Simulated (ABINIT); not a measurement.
## Zero-point renormalisation of the gap of SrCl2 by perturbation theory

Aim: the zero-point and thermal shift of the gap of SrCl2 in non-adiabatic Allen–Heine–Cardona theory.

Main program and level: ABINIT 10.8.3; DFT LDA, scalar-relativistic, plane waves, PseudoDojo norm-conserving pseudopotentials.

## Step 1: The starting structure

It takes space group Fm-3m (No. 225, cubic). Conventional cell: a = 6.977 Å, b = 6.977 Å, c = 6.977 Å, α = 90.00°, β = 90.00°, γ = 90.00°. Nearest to Sr lie 8 Cl at 3.02 Å. Cl has 4 Sr at 3.02 Å nearest. Farther neighbours and most contacts between anions are not listed.

## Step 2: Relaxation

Gaps and masses hang on the geometry, which is therefore relaxed at this level first.

File relax.abi:

```
# relaxation
ionmov 2
optcell 2
ecutsm 0.5
dilatmx 1.08
ntime 40
tolmxf 2.0d-06
tolvrs 1.0d-14
prtwf 0
prtden 0
chksymtnons 0

# basis, mesh and filling
ecut 34.0
ngkpt 4 4 4
nshiftk 1
shiftk 0.0 0.0 0.0
istwfk *1
occopt 1
nband 12
nstep 100
diemac 9.0
prtebands 0
prtgsr 0

# cell and atoms
acell 9.322532752 9.322532752 9.322532752
rprim 
    -0.7071067812 0.0 0.7071067812
    0.0 0.7071067812 0.7071067812
    -0.7071067812 0.7071067812 0.0
ntypat 2
znucl 38 17
natom 3
typat 1 2 2
xred 
    0.0 0.0 0.0
    0.75 0.75 0.75
    0.25 0.25 0.25
pp_dirpath "./pseudo"
pseudos "Sr.upf, Cl.upf"
```

Started as:

```
$ OMP_NUM_THREADS=1 mpirun -n 8 abinit relax.abi > relax.log
```

Numbers of over 12 decimals in the logs are rounded to 6 here.

The program printed:

```text
- input  file    -> relax.abi
- output file    -> relax.abo
- root for input  files -> relaxi
- root for output files -> relaxo

 Symmetries : space group Fm -3 m (#225); Bravais cF (face-center cubic)
================================================================================
 Values of the parameters that define the memory need of the present run
     intxc =       0    ionmov =       2      iscf =       7    lmnmax =       6
[...]
0.04688    0.09375
           xangst      2.9604765009E-32  5.6999205109E-33  4.2144472303E-33
[...]
xcart      5.5944897888E-32  1.0771288705E-32  7.9641510374E-33
[...]
xred     -4.5727145865E-33  5.8124261735E-33 -4.1357513652E-33
                       7.5000000000E-01  7.5000000000E-01  7.5000000000E-01
                       2.5000000000E-01  2.5000000000E-01  2.5000000000E-01
            znucl       38.00000   17.00000

================================================================================
[key lines of the parts left out:]
pressure_GPa:  -3.9552E-04
Total energy (etotal) [Ha]= -6.73511634917582E+01
```

The job ended after 17 s (8 MPI ranks of Arm Neoverse V2, shared host; peak memory 0.1 GiB; 2.3 min of CPU time).

Step by step:

| step | energy less that of the first step (eV) | largest force (eV/Å) | volume (Å³) |
| --- | --- | --- | --- |
| 1 | 0.0000 | 0.0000 | 84.90 |
| 2 | -0.0126 | 0.0000 | 84.15 |
| 3 | -0.0599 | 0.0000 | 77.90 |
| 4 | -0.0607 | 0.0000 | 78.64 |
| 5 | -0.0607 | 0.0000 | 78.58 |

| conventional cell, symmetrised | before | after | change |
| --- | --- | --- | --- |
| a (Å) | 6.977 | 6.799 | -2.5 % |
| b (Å) | 6.977 | 6.799 | -2.5 % |
| c (Å) | 6.977 | 6.799 | -2.5 % |
| volume (Å³/atom) | 28.30 | 26.19 | -7.4 % |

Final coordinates:

```xyz
3
Lattice="-3.3995 0.0000 3.3995 0.0000 3.3995 3.3995 -3.3995 3.3995 0.0000" Properties=species:S:1:pos:R:3 pbc="T T T"
Sr    0.0000    0.0000    0.0000
Cl   -5.0993    5.0993    5.0993
Cl   -1.6998    1.6998    1.6998
```

This step gave:

* free energy: -1832.7185 eV
* volume per atom: 26.19 Å³
* pressure: -3.96e-4 GPa

The cell shrank by 7.4 % in volume.

## Step 3: Ground state

The ground state, with its potential written out for the Sternheimer part of the self-energy.

File gs.abi:

```
# ground state
tolvrs 1.0d-16
prtden 1
prtwf 1

# basis, mesh and filling
ecut 34.0
ngkpt 4 4 4
nshiftk 1
shiftk 0.0 0.0 0.0
istwfk *1
occopt 1
nband 12
nstep 100
diemac 9.0
prtebands 0
prtgsr 0

# cell and atoms
acell 9.085186045 9.085186045 9.085186045
rprim 
    -0.7071067812 0.0 0.7071067812
    0.0 0.7071067812 0.7071067812
    -0.7071067812 0.7071067812 0.0
ntypat 2
znucl 38 17
natom 3
typat 1 2 2
xred 
    0.0 0.0 0.0
    0.75 0.75 0.75
    0.25 0.25 0.25
pp_dirpath "./pseudo"
pseudos "Sr.upf, Cl.upf"

prtpot 1
```

Started as:

```
$ OMP_NUM_THREADS=1 mpirun -n 8 abinit gs.abi > gs.log
```

The program printed:

```text
- input  file    -> gs.abi
- output file    -> gs.abo
- root for input  files -> gsi
- root for output files -> gso

 Symmetries : space group Fm -3 m (#225); Bravais cF (face-center cubic)
================================================================================
 Values of the parameters that define the memory need of the present run
     intxc =       0    ionmov =       0      iscf =       7    lmnmax =       6
     lnmax =       6     mgfft =      48  mpssoang =       3    mqgrid =    3001
[...]
0.04688    0.09375
           xangst      0.0000000000E+00  0.0000000000E+00  0.0000000000E+00
[...]
xcart      0.0000000000E+00  0.0000000000E+00  0.0000000000E+00
[...]
xred      0.0000000000E+00  0.0000000000E+00  0.0000000000E+00
                       7.5000000000E-01  7.5000000000E-01  7.5000000000E-01
                       2.5000000000E-01  2.5000000000E-01  2.5000000000E-01
            znucl       38.00000   17.00000

================================================================================
[key lines of the parts left out:]
pressure_GPa:  -6.7309E-03
```

It took 4.2 s on 8 MPI ranks; peak memory 0.09 GiB.

This step gave:

| Quantity | Value |
| --- | --- |
| free energy | -1832.7186 eV |
| pressure | -0.006731 GPa |

The run ends at a pressure of -0.01 GPa.

## Step 4: Phonons and first-order potentials

Phonons and first-order potentials on the 4×4×4 mesh, with the field response for the long-range dipole terms.

File dfpt.abi:

```
ndtset 9

# common to the responses
getwfk_filepath "gso_WFK"
nqpt 1
kptopt 3
rfphon 1
rfatpol 1 3
rfdir 1 1 1
tolvrs 1.0d-08
prtpot 1
prtwf 0
prepgkk 0

# d/dk
qpt1 0.0 0.0 0.0
kptopt1 2
rfphon1 0
rfelfd1 2
iscf1 -3
tolvrs1 0.0
tolwfr1 1.0d-18
prtwf1 1
prtpot1 0

# zone centre: displacements and field
qpt2 0.0 0.0 0.0
kptopt2 2
rfelfd2 3
getddk2 1

# the other wavevectors
qpt3 0.25 0.0 0.0
qpt4 0.5 0.0 0.0
qpt5 0.25 0.25 0.0
qpt6 0.5 0.25 0.0
qpt7 -0.25 0.25 0.0
qpt8 0.5 0.5 0.0
qpt9 -0.25 0.5 0.25
getwfq_filepath3 "gso_WFK"
getwfq_filepath4 "gso_WFK"
getwfq_filepath5 "gso_WFK"
getwfq_filepath6 "gso_WFK"
getwfq_filepath7 "gso_WFK"
getwfq_filepath8 "gso_WFK"
getwfq_filepath9 "gso_WFK"

# basis, mesh and filling
ecut 34.0
ngkpt 4 4 4
nshiftk 1
shiftk 0.0 0.0 0.0
istwfk *1
occopt 1
nband 12
nstep 100
diemac 9.0
prtebands 0
prtgsr 0

# cell and atoms
acell 9.085186045 9.085186045 9.085186045
rprim 
    -0.7071067812 0.0 0.7071067812
    0.0 0.7071067812 0.7071067812
    -0.7071067812 0.7071067812 0.0
ntypat 2
znucl 38 17
natom 3
typat 1 2 2
xred 
    0.0 0.0 0.0
    0.75 0.75 0.75
    0.25 0.25 0.25
pp_dirpath "./pseudo"
pseudos "Sr.upf, Cl.upf"
```

Started as:

```
$ OMP_NUM_THREADS=1 mpirun -n 8 abinit dfpt.abi > dfpt.log
```

The program printed:

```text
- input  file    -> dfpt.abi
- output file    -> dfpt.abo
- root for input  files -> dfpti
- root for output files -> dfpto

 DATASET    1 : space group Fm -3 m (#225); Bravais cF (face-center cubic)
================================================================================
 Values of the parameters that define the memory need for DATASET  1 (RF).
     intxc =       0      iscf =      -3    lmnmax =       6     lnmax =       6
     mgfft =      48  mpssoang =       3    mqgrid =    3001     natom =       3
[...]
[...]
                       outvars : Printing only first  50 k-points.
           xangst      0.0000000000E+00  0.0000000000E+00  0.0000000000E+00
[...]
xcart      0.0000000000E+00  0.0000000000E+00  0.0000000000E+00
[...]
xred      0.0000000000E+00  0.0000000000E+00  0.0000000000E+00
                       7.5000000000E-01  7.5000000000E-01  7.5000000000E-01
                       2.5000000000E-01  2.5000000000E-01  2.5000000000E-01
            znucl       38.00000   17.00000

================================================================================
```

Run time: 6.9 min. Hardware: 8 MPI ranks; peak memory 0.15 GiB.

ε∞:

```
3.14 0.00 0.00
0.00 3.14 0.00
0.00 0.00 3.14
```

The ε∞ is isotropic, 3.14.

## Step 5: Bands for the sum, n bands 26

The sum over wavevectors needs wavefunctions at k + q, with a few empty bands.

File nscf4_22.abi:

```
# bands on the mesh of the sum
iscf -2
getden_filepath "gso_DEN"
tolwfr 1.0d-16
nbdbuf 4
prtwf 1

# basis, mesh and filling
ecut 34.0
ngkpt 4 4 4
nshiftk 1
shiftk 0.0 0.0 0.0
istwfk *1
occopt 1
nband 26
nstep 100
diemac 9.0
prtebands 0
prtgsr 0

# cell and atoms
acell 9.085186045 9.085186045 9.085186045
rprim 
    -0.7071067812 0.0 0.7071067812
    0.0 0.7071067812 0.7071067812
    -0.7071067812 0.7071067812 0.0
ntypat 2
znucl 38 17
natom 3
typat 1 2 2
xred 
    0.0 0.0 0.0
    0.75 0.75 0.75
    0.25 0.25 0.25
pp_dirpath "./pseudo"
pseudos "Sr.upf, Cl.upf"
```

Started as:

```
$ OMP_NUM_THREADS=1 mpirun -n 8 abinit nscf4_22.abi > nscf4_22.log
```

The program printed:

```text
- input  file    -> nscf4_22.abi
- output file    -> nscf4_22.abo
- root for input  files -> nscf4_22i
- root for output files -> nscf4_22o

 Symmetries : space group Fm -3 m (#225); Bravais cF (face-center cubic)
================================================================================
 Values of the parameters that define the memory need of the present run
     intxc =       0    ionmov =       0      iscf =      -2    lmnmax =       6
     lnmax =       6     mgfft =      48  mpssoang =       3    mqgrid =    3001
[...]
wtk        0.01563    0.12500    0.06250    0.09375    0.37500    0.18750
                         0.04688    0.09375
           xangst      0.0000000000E+00  0.0000000000E+00  0.0000000000E+00
[...]
xcart      0.0000000000E+00  0.0000000000E+00  0.0000000000E+00
[...]
xred      0.0000000000E+00  0.0000000000E+00  0.0000000000E+00
                       7.5000000000E-01  7.5000000000E-01  7.5000000000E-01
                       2.5000000000E-01  2.5000000000E-01  2.5000000000E-01
            znucl       38.00000   17.00000

================================================================================
```

The job ended after 5.2 s (8 MPI ranks; peak memory 0.07 GiB; 41 s of CPU time).

This step gave:

* gap on the mesh of this run: 5.103 eV

## Step 6: Self-energy, k-mesh 4×4×4, fine mesh 4×4×4

The Fan–Migdal and Debye–Waller terms at the band edges. High empty bands enter by the Sternheimer equation, and the divergence of polar coupling at the zone centre is integrated analytically.

File eph_q4.abi:

```
# electron-phonon self-energy
optdriver 7
eph_task 4
getddb_filepath "merged_DDB"
getdvdb_filepath "merged_DVDB"
getwfk_filepath "nscf4_22o_WFK"
getpot_filepath "gso_POT"
ddb_ngqpt 4 4 4
eph_ngqpt_fine 4 4 4
eph_stern 1
eph_intmeth 1
zcut 0.01 eV
tmesh 0.0 100.0 9
gw_qprange 0
symsigma 1
eph_frohl_ntheta 12
nfreqsp 241
freqspmax 2.4 eV
prtphdos 0
mixprec 1
boxcutmin 1.1
tolwfr 1.0d-14

# basis, mesh and filling
ecut 34.0
ngkpt 4 4 4
nshiftk 1
shiftk 0.0 0.0 0.0
istwfk *1
occopt 1
nband 22
nstep 100
diemac 9.0
prtebands 0
prtgsr 0

# cell and atoms
acell 9.085186045 9.085186045 9.085186045
rprim 
    -0.7071067812 0.0 0.7071067812
    0.0 0.7071067812 0.7071067812
    -0.7071067812 0.7071067812 0.0
ntypat 2
znucl 38 17
natom 3
typat 1 2 2
xred 
    0.0 0.0 0.0
    0.75 0.75 0.75
    0.25 0.25 0.25
pp_dirpath "./pseudo"
pseudos "Sr.upf, Cl.upf"
```

File mrgddb.in:

```
merged_DDB
merged
8
dfpto_DS2_DDB
dfpto_DS3_DDB
dfpto_DS4_DDB
dfpto_DS5_DDB
dfpto_DS6_DDB
dfpto_DS7_DDB
dfpto_DS8_DDB
dfpto_DS9_DDB
```

File mrgdv.in:

```
merged_DVDB
merged
28
dfpto_DS2_POT1
dfpto_DS2_POT4
dfpto_DS3_POT1
dfpto_DS3_POT2
dfpto_DS3_POT4
dfpto_DS3_POT5
dfpto_DS4_POT1
dfpto_DS4_POT2
dfpto_DS4_POT4
dfpto_DS4_POT5
dfpto_DS5_POT1
dfpto_DS5_POT4
dfpto_DS6_POT1
dfpto_DS6_POT2
dfpto_DS6_POT3
dfpto_DS6_POT4
dfpto_DS6_POT5
dfpto_DS6_POT6
dfpto_DS7_POT1
dfpto_DS7_POT3
dfpto_DS7_POT4
dfpto_DS7_POT6
dfpto_DS8_POT1
dfpto_DS8_POT4
dfpto_DS9_POT1
dfpto_DS9_POT2
dfpto_DS9_POT4
dfpto_DS9_POT5
```

Started as:

```
$ OMP_NUM_THREADS=1 mpirun -n 8 abinit eph_q4.abi > eph_q4.log
```

The program printed:

```text
- input  file    -> eph_q4.abi
- output file    -> eph_q4.abo
- root for input  files -> eph_q4i
- root for output files -> eph_q4o

 Symmetries : space group Fm -3 m (#225); Bravais cF (face-center cubic)
================================================================================
 Values of the parameters that define the memory need of the present run
     intxc =       0    ionmov =       0      iscf =       7    lmnmax =       6
     lnmax =       6     mgfft =      30  mpssoang =       3    mqgrid =    3001
[...]
tmesh      0.00000000E+00  1.00000000E+02  9.00000000E+00
            typat      1  2  2
           xangst      0.0000000000E+00  0.0000000000E+00  0.0000000000E+00
[...]
xcart      0.0000000000E+00  0.0000000000E+00  0.0000000000E+00
[...]
xred      0.0000000000E+00  0.0000000000E+00  0.0000000000E+00
                       7.5000000000E-01  7.5000000000E-01  7.5000000000E-01
                       2.5000000000E-01  2.5000000000E-01  2.5000000000E-01
             zcut      3.67493222E-04 Hartree
            znucl       38.00000   17.00000

================================================================================
```

Run time: 3.7 s. Hardware: 8 MPI ranks; peak memory 0.1 GiB.

Bands 1 to 12 are filled. Self energy, by row:

| T (K) | k1 | k2 | k3 | band | E_KS (eV) | E_QP (eV) | E_QP - E_KS (eV) | Re Sigma(E_KS) (eV) | Im Sigma(E_KS) (eV) | Z | Fan-Migdal (eV) | Debye-Waller (eV) |
| --- | --- | --- | --- | --- | --- | --- | --- | --- | --- | --- | --- | --- |
| 0 | 0.5 | 0.5 | 0 | 12 | 2.138 | 2.345 | 0.207 | 0.234 | -0.001 | 0.883 | -0.465 | 0.699 |
| 0 | 0.5 | 0.5 | 0 | 13 | 7.241 | 7.07 | -0.171 | -0.203 | -0.002 | 0.841 | -0.335 | 0.131 |
| 300 | 0.5 | 0.5 | 0 | 12 | 2.138 | 2.361 | 0.224 | 0.315 | -0.004 | 0.71 | -2.214 | 2.529 |
| 300 | 0.5 | 0.5 | 0 | 13 | 7.241 | 7.093 | -0.148 | -0.213 | -0.005 | 0.697 | -0.772 | 0.559 |
| 600 | 0.5 | 0.5 | 0 | 12 | 2.138 | 2.377 | 0.239 | 0.434 | -0.008 | 0.551 | -4.507 | 4.941 |
| 600 | 0.5 | 0.5 | 0 | 13 | 7.241 | 7.116 | -0.126 | -0.229 | -0.01 | 0.548 | -1.328 | 1.099 |

Non-adiabatic Allen-Heine-Cardona theory, fixed cell. Shift of the fundamental gap, on the mass shell against temperature:

| temperature (K) | shift of the fundamental gap, on the mass shell (meV) |
| --- | --- |
| 0 | -437 |
| 100 | -449 |
| 200 | -486 |
| 300 | -528 |
| 400 | -572 |
| 500 | -618 |
| 600 | -663 |
| 700 | -709 |
| 800 | -755 |

## Step 7: The electron–phonon self-energy, k-mesh 8×8×8, fine mesh 8×8×8

A denser mesh for the sum, with the potentials interpolated from the coarse one.

eph_q8.abi, as its differences from eph_q4.abi of step 6:

```diff
@@ -5,6 +5,6 @@
 getdvdb_filepath "merged_DVDB"
-getwfk_filepath "nscf4_22o_WFK"
+getwfk_filepath "nscf8_22o_WFK"
 getpot_filepath "gso_POT"
 ddb_ngqpt 4 4 4
-eph_ngqpt_fine 4 4 4
+eph_ngqpt_fine 8 8 8
 eph_stern 1
@@ -25,3 +25,3 @@
 ecut 34.0
-ngkpt 4 4 4
+ngkpt 8 8 8
 nshiftk 1
```

Started as:

```
$ OMP_NUM_THREADS=1 mpirun -n 8 abinit eph_q8.abi > eph_q8.log
```

The program printed:

```text
- input  file    -> eph_q8.abi
- output file    -> eph_q8.abo
- root for input  files -> eph_q8i
- root for output files -> eph_q8o

 Symmetries : space group Fm -3 m (#225); Bravais cF (face-center cubic)
================================================================================
 Values of the parameters that define the memory need of the present run
     intxc =       0    ionmov =       0      iscf =       7    lmnmax =       6
     lnmax =       6     mgfft =      30  mpssoang =       3    mqgrid =    3001
[...]
tmesh      0.00000000E+00  1.00000000E+02  9.00000000E+00
            typat      1  2  2
           xangst      0.0000000000E+00  0.0000000000E+00  0.0000000000E+00
[...]
xcart      0.0000000000E+00  0.0000000000E+00  0.0000000000E+00
[...]
xred      0.0000000000E+00  0.0000000000E+00  0.0000000000E+00
                       7.5000000000E-01  7.5000000000E-01  7.5000000000E-01
                       2.5000000000E-01  2.5000000000E-01  2.5000000000E-01
             zcut      3.67493222E-04 Hartree
            znucl       38.00000   17.00000

================================================================================
```

Wall time 12 s (8 MPI ranks); peak memory 0.18 GiB; 97 s of CPU time.

Bands 1 to 12 are filled; E_QP and Z are left blank where the level sits near a pole and the linearised equation fails. Self energy, by row:

| T (K) | k1 | k2 | k3 | band | E_KS (eV) | E_QP (eV) | E_QP - E_KS (eV) | Re Sigma(E_KS) (eV) | Im Sigma(E_KS) (eV) | Z | Fan-Migdal (eV) | Debye-Waller (eV) |
| --- | --- | --- | --- | --- | --- | --- | --- | --- | --- | --- | --- | --- |
| 0 | 0.5 | 0.5 | 0 | 12 | 2.138 | 2.262 | 0.124 | 0.164 | -0.003 | 0.758 | -0.549 | 0.713 |
| 0 | 0.5 | 0.5 | 0 | 13 | 7.241 | 7.134 | -0.107 | -0.12 | -0.001 | 0.893 | -0.255 | 0.135 |
| 300 | 0.5 | 0.5 | 0 | 12 | 2.138 | - | - | 0.284 | -0.014 | - | -2.511 | 2.795 |
| 300 | 0.5 | 0.5 | 0 | 13 | 7.241 | 7.129 | -0.112 | -0.147 | -0.003 | 0.762 | -0.771 | 0.624 |
| 600 | 0.5 | 0.5 | 0 | 12 | 2.138 | - | - | 0.469 | -0.033 | - | -5.002 | 5.471 |
| 600 | 0.5 | 0.5 | 0 | 13 | 7.241 | 7.12 | -0.121 | -0.195 | -0.006 | 0.62 | -1.424 | 1.229 |

Non-adiabatic Allen-Heine-Cardona theory, fixed cell. The shift of the fundamental gap, on the mass shell by temperature:

| temperature (K) | shift of the fundamental gap, on the mass shell (meV) |
| --- | --- |
| 0 | -284 |
| 100 | -301 |
| 200 | -359 |
| 300 | -431 |
| 400 | -507 |
| 500 | -585 |
| 600 | -664 |
| 700 | -744 |
| 800 | -823 |

On the mass shell the zero-point shift moves by +153 meV from the mesh before.

## Step 8: Self-energy, k-mesh 12×12×12, fine mesh 12×12×12

A denser mesh for the sum, with the potentials interpolated from the coarse one.

eph_q12.abi, as its differences from eph_q8.abi of step 7:

```diff
@@ -5,6 +5,6 @@
 getdvdb_filepath "merged_DVDB"
-getwfk_filepath "nscf8_22o_WFK"
+getwfk_filepath "nscf12_22o_WFK"
 getpot_filepath "gso_POT"
 ddb_ngqpt 4 4 4
-eph_ngqpt_fine 8 8 8
+eph_ngqpt_fine 12 12 12
 eph_stern 1
@@ -25,3 +25,3 @@
 ecut 34.0
-ngkpt 8 8 8
+ngkpt 12 12 12
 nshiftk 1
```

Started as:

```
$ OMP_NUM_THREADS=1 mpirun -n 8 abinit eph_q12.abi > eph_q12.log
```

The program printed:

```text
- input  file    -> eph_q12.abi
- output file    -> eph_q12.abo
- root for input  files -> eph_q12i
- root for output files -> eph_q12o

 Symmetries : space group Fm -3 m (#225); Bravais cF (face-center cubic)
================================================================================
 Values of the parameters that define the memory need of the present run
     intxc =       0    ionmov =       0      iscf =       7    lmnmax =       6
     lnmax =       6     mgfft =      30  mpssoang =       3    mqgrid =    3001
[...]
tmesh      0.00000000E+00  1.00000000E+02  9.00000000E+00
            typat      1  2  2
           xangst      0.0000000000E+00  0.0000000000E+00  0.0000000000E+00
[...]
xcart      0.0000000000E+00  0.0000000000E+00  0.0000000000E+00
[...]
xred      0.0000000000E+00  0.0000000000E+00  0.0000000000E+00
                       7.5000000000E-01  7.5000000000E-01  7.5000000000E-01
                       2.5000000000E-01  2.5000000000E-01  2.5000000000E-01
             zcut      3.67493222E-04 Hartree
            znucl       38.00000   17.00000

================================================================================
```

Elapsed: 22 s, on 8 MPI ranks; peak memory 0.22 GiB.

Bands 1 to 12 are filled; E_QP and Z are left blank where the level sits near a pole and the linearised equation fails. Self energy, by row:

| T (K) | k1 | k2 | k3 | band | E_KS (eV) | E_QP (eV) | E_QP - E_KS (eV) | Re Sigma(E_KS) (eV) | Im Sigma(E_KS) (eV) | Z | Fan-Migdal (eV) | Debye-Waller (eV) |
| --- | --- | --- | --- | --- | --- | --- | --- | --- | --- | --- | --- | --- |
| 0 | 0.5 | 0.5 | 0 | 12 | 2.138 | 2.233 | 0.095 | 0.149 | -0.006 | 0.641 | -0.567 | 0.716 |
| 0 | 0.5 | 0.5 | 0 | 13 | 7.241 | 7.159 | -0.082 | -0.099 | -0.002 | 0.826 | -0.235 | 0.135 |
| 300 | 0.5 | 0.5 | 0 | 12 | 2.138 | 2.396 | 0.259 | 0.273 | -0.041 | 0.947 | -2.616 | 2.889 |
| 300 | 0.5 | 0.5 | 0 | 13 | 7.241 | 7.153 | -0.089 | -0.144 | -0.006 | 0.617 | -0.79 | 0.647 |
| 600 | 0.5 | 0.5 | 0 | 12 | 2.138 | - | - | 0.465 | -0.102 | - | -5.195 | 5.66 |
| 600 | 0.5 | 0.5 | 0 | 13 | 7.241 | - | - | -0.221 | -0.013 | - | -1.495 | 1.274 |

Non-adiabatic Allen-Heine-Cardona theory, fixed cell. Table of shift of the fundamental gap, on the mass shell by temperature:

| temperature (K) | shift of the fundamental gap, on the mass shell (meV) |
| --- | --- |
| 0 | -248 |
| 100 | -267 |
| 200 | -334 |
| 300 | -417 |
| 400 | -505 |
| 500 | -594 |
| 600 | -686 |
| 700 | -777 |
| 800 | -869 |

On the mass shell the zero-point shift moves by +36 meV from the mesh before.

(Part 1 of 3 ends here.)

[Launcher and loader lines and one remark on files are left out of these logs.]

[Logs are printed without paths, hosts, clocks, repeated set-up lines and the standing remarks that a program may print on its own settings, such as how far it seeks lower states.]

[Hosts, paths, dates, database ids (printed as entryN), source tags and the programs' standing remarks are cut or masked in the printed files.]
